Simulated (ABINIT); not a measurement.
Two runs on MgO (P6_3mc).

```xyz
4
Lattice="3.3078 0.0000 0.0000 -1.6539 2.8646 0.0000 0.0000 0.0000 4.9829" Properties=species:S:1:pos:R:3 pbc="T T T"
Mg    0.0000    1.9098    0.0108
Mg    1.6539    0.9549    2.5022
O     0.0000    1.9098    2.0053
O     1.6539    0.9549    4.4968
```

The cell and positions are those that the Materials Project relaxed with its own functionals (PBE, PBE+U or r2SCAN), kept fixed. This is not the form that MgO usually takes at ambient conditions.

The first (ABINIT, G0W0 on LDA, norm-conserving files, 3×3×4 mesh, 178 bands, screening to 179.6 eV, Godby-Needs plasmon pole) moved the gap on the mesh from 3.38 eV to 5.60 eV.

What gap does the second give (ABINIT, G0W0 on LDA, norm-conserving files, 3×3×4 mesh, 178 bands, screening to 179.6 eV, contour deformation)?

5.60 eV, that is −0.003 eV from the first. These two treatments agree here; that need not hold for other pole counts or grids.

The 3×3×4 mesh is coarse for this cell, which bears on the long-range parts of exchange and screening.

Measured cost of this study's runs, whether or not they are used above (ABINIT, LDA, MgO, 4 atoms, cutoff 38 Ha), all on 4 MPI ranks of Arm Neoverse V1, shared host:

| run | k-mesh | bands | screening cutoff | frequencies | wall time |
| --- | --- | --- | --- | --- | --- |
| SCF | 6×6×4 | – | – | – | 19 s |
| states at fixed density | 3×3×4 | 186 | – | – | 1.8 min |
| screening | 3×3×4 | 178 | 6.6 Ha | plasmon pole | 63 s |
| G0W0 self-energy | 3×3×4 | 178 | 6.6 Ha | plasmon pole | 10 min |
| screening | 3×3×4 | 178 | 6.6 Ha | – | 7.1 min |
| G0W0 self-energy | 3×3×4 | 178 | 6.6 Ha | contour deformation | 6.7 min |

Each time is that of one step. Some steps read the files of earlier runs, which need not all be listed here.

[Paths, hosts, dates, memory and timing lines, banners, echoed tables and standing remarks are left out of the program output.]

[Logs are printed without paths, hosts, clocks, repeated set-up lines and the standing remarks that a program may print on its own settings, such as how far it seeks lower states.]

[Runs of the session that timed out or met a known fault of the program may be left out.]

[Hosts, paths, dates, database ids (printed as entryN), source tags and the programs' standing remarks are cut or masked in the printed files.]

[G0W0 gaps are taken among the corrected bands and points alone; a level outside them can change the order at an edge.]

[Where the unnamed code stands beside ABINIT at settings called matched, ABINIT's density can come from a denser mesh and the files from another edition; pairs whose starting gaps differed by over 0.03 eV were left out, so agreement reads better than it is.]
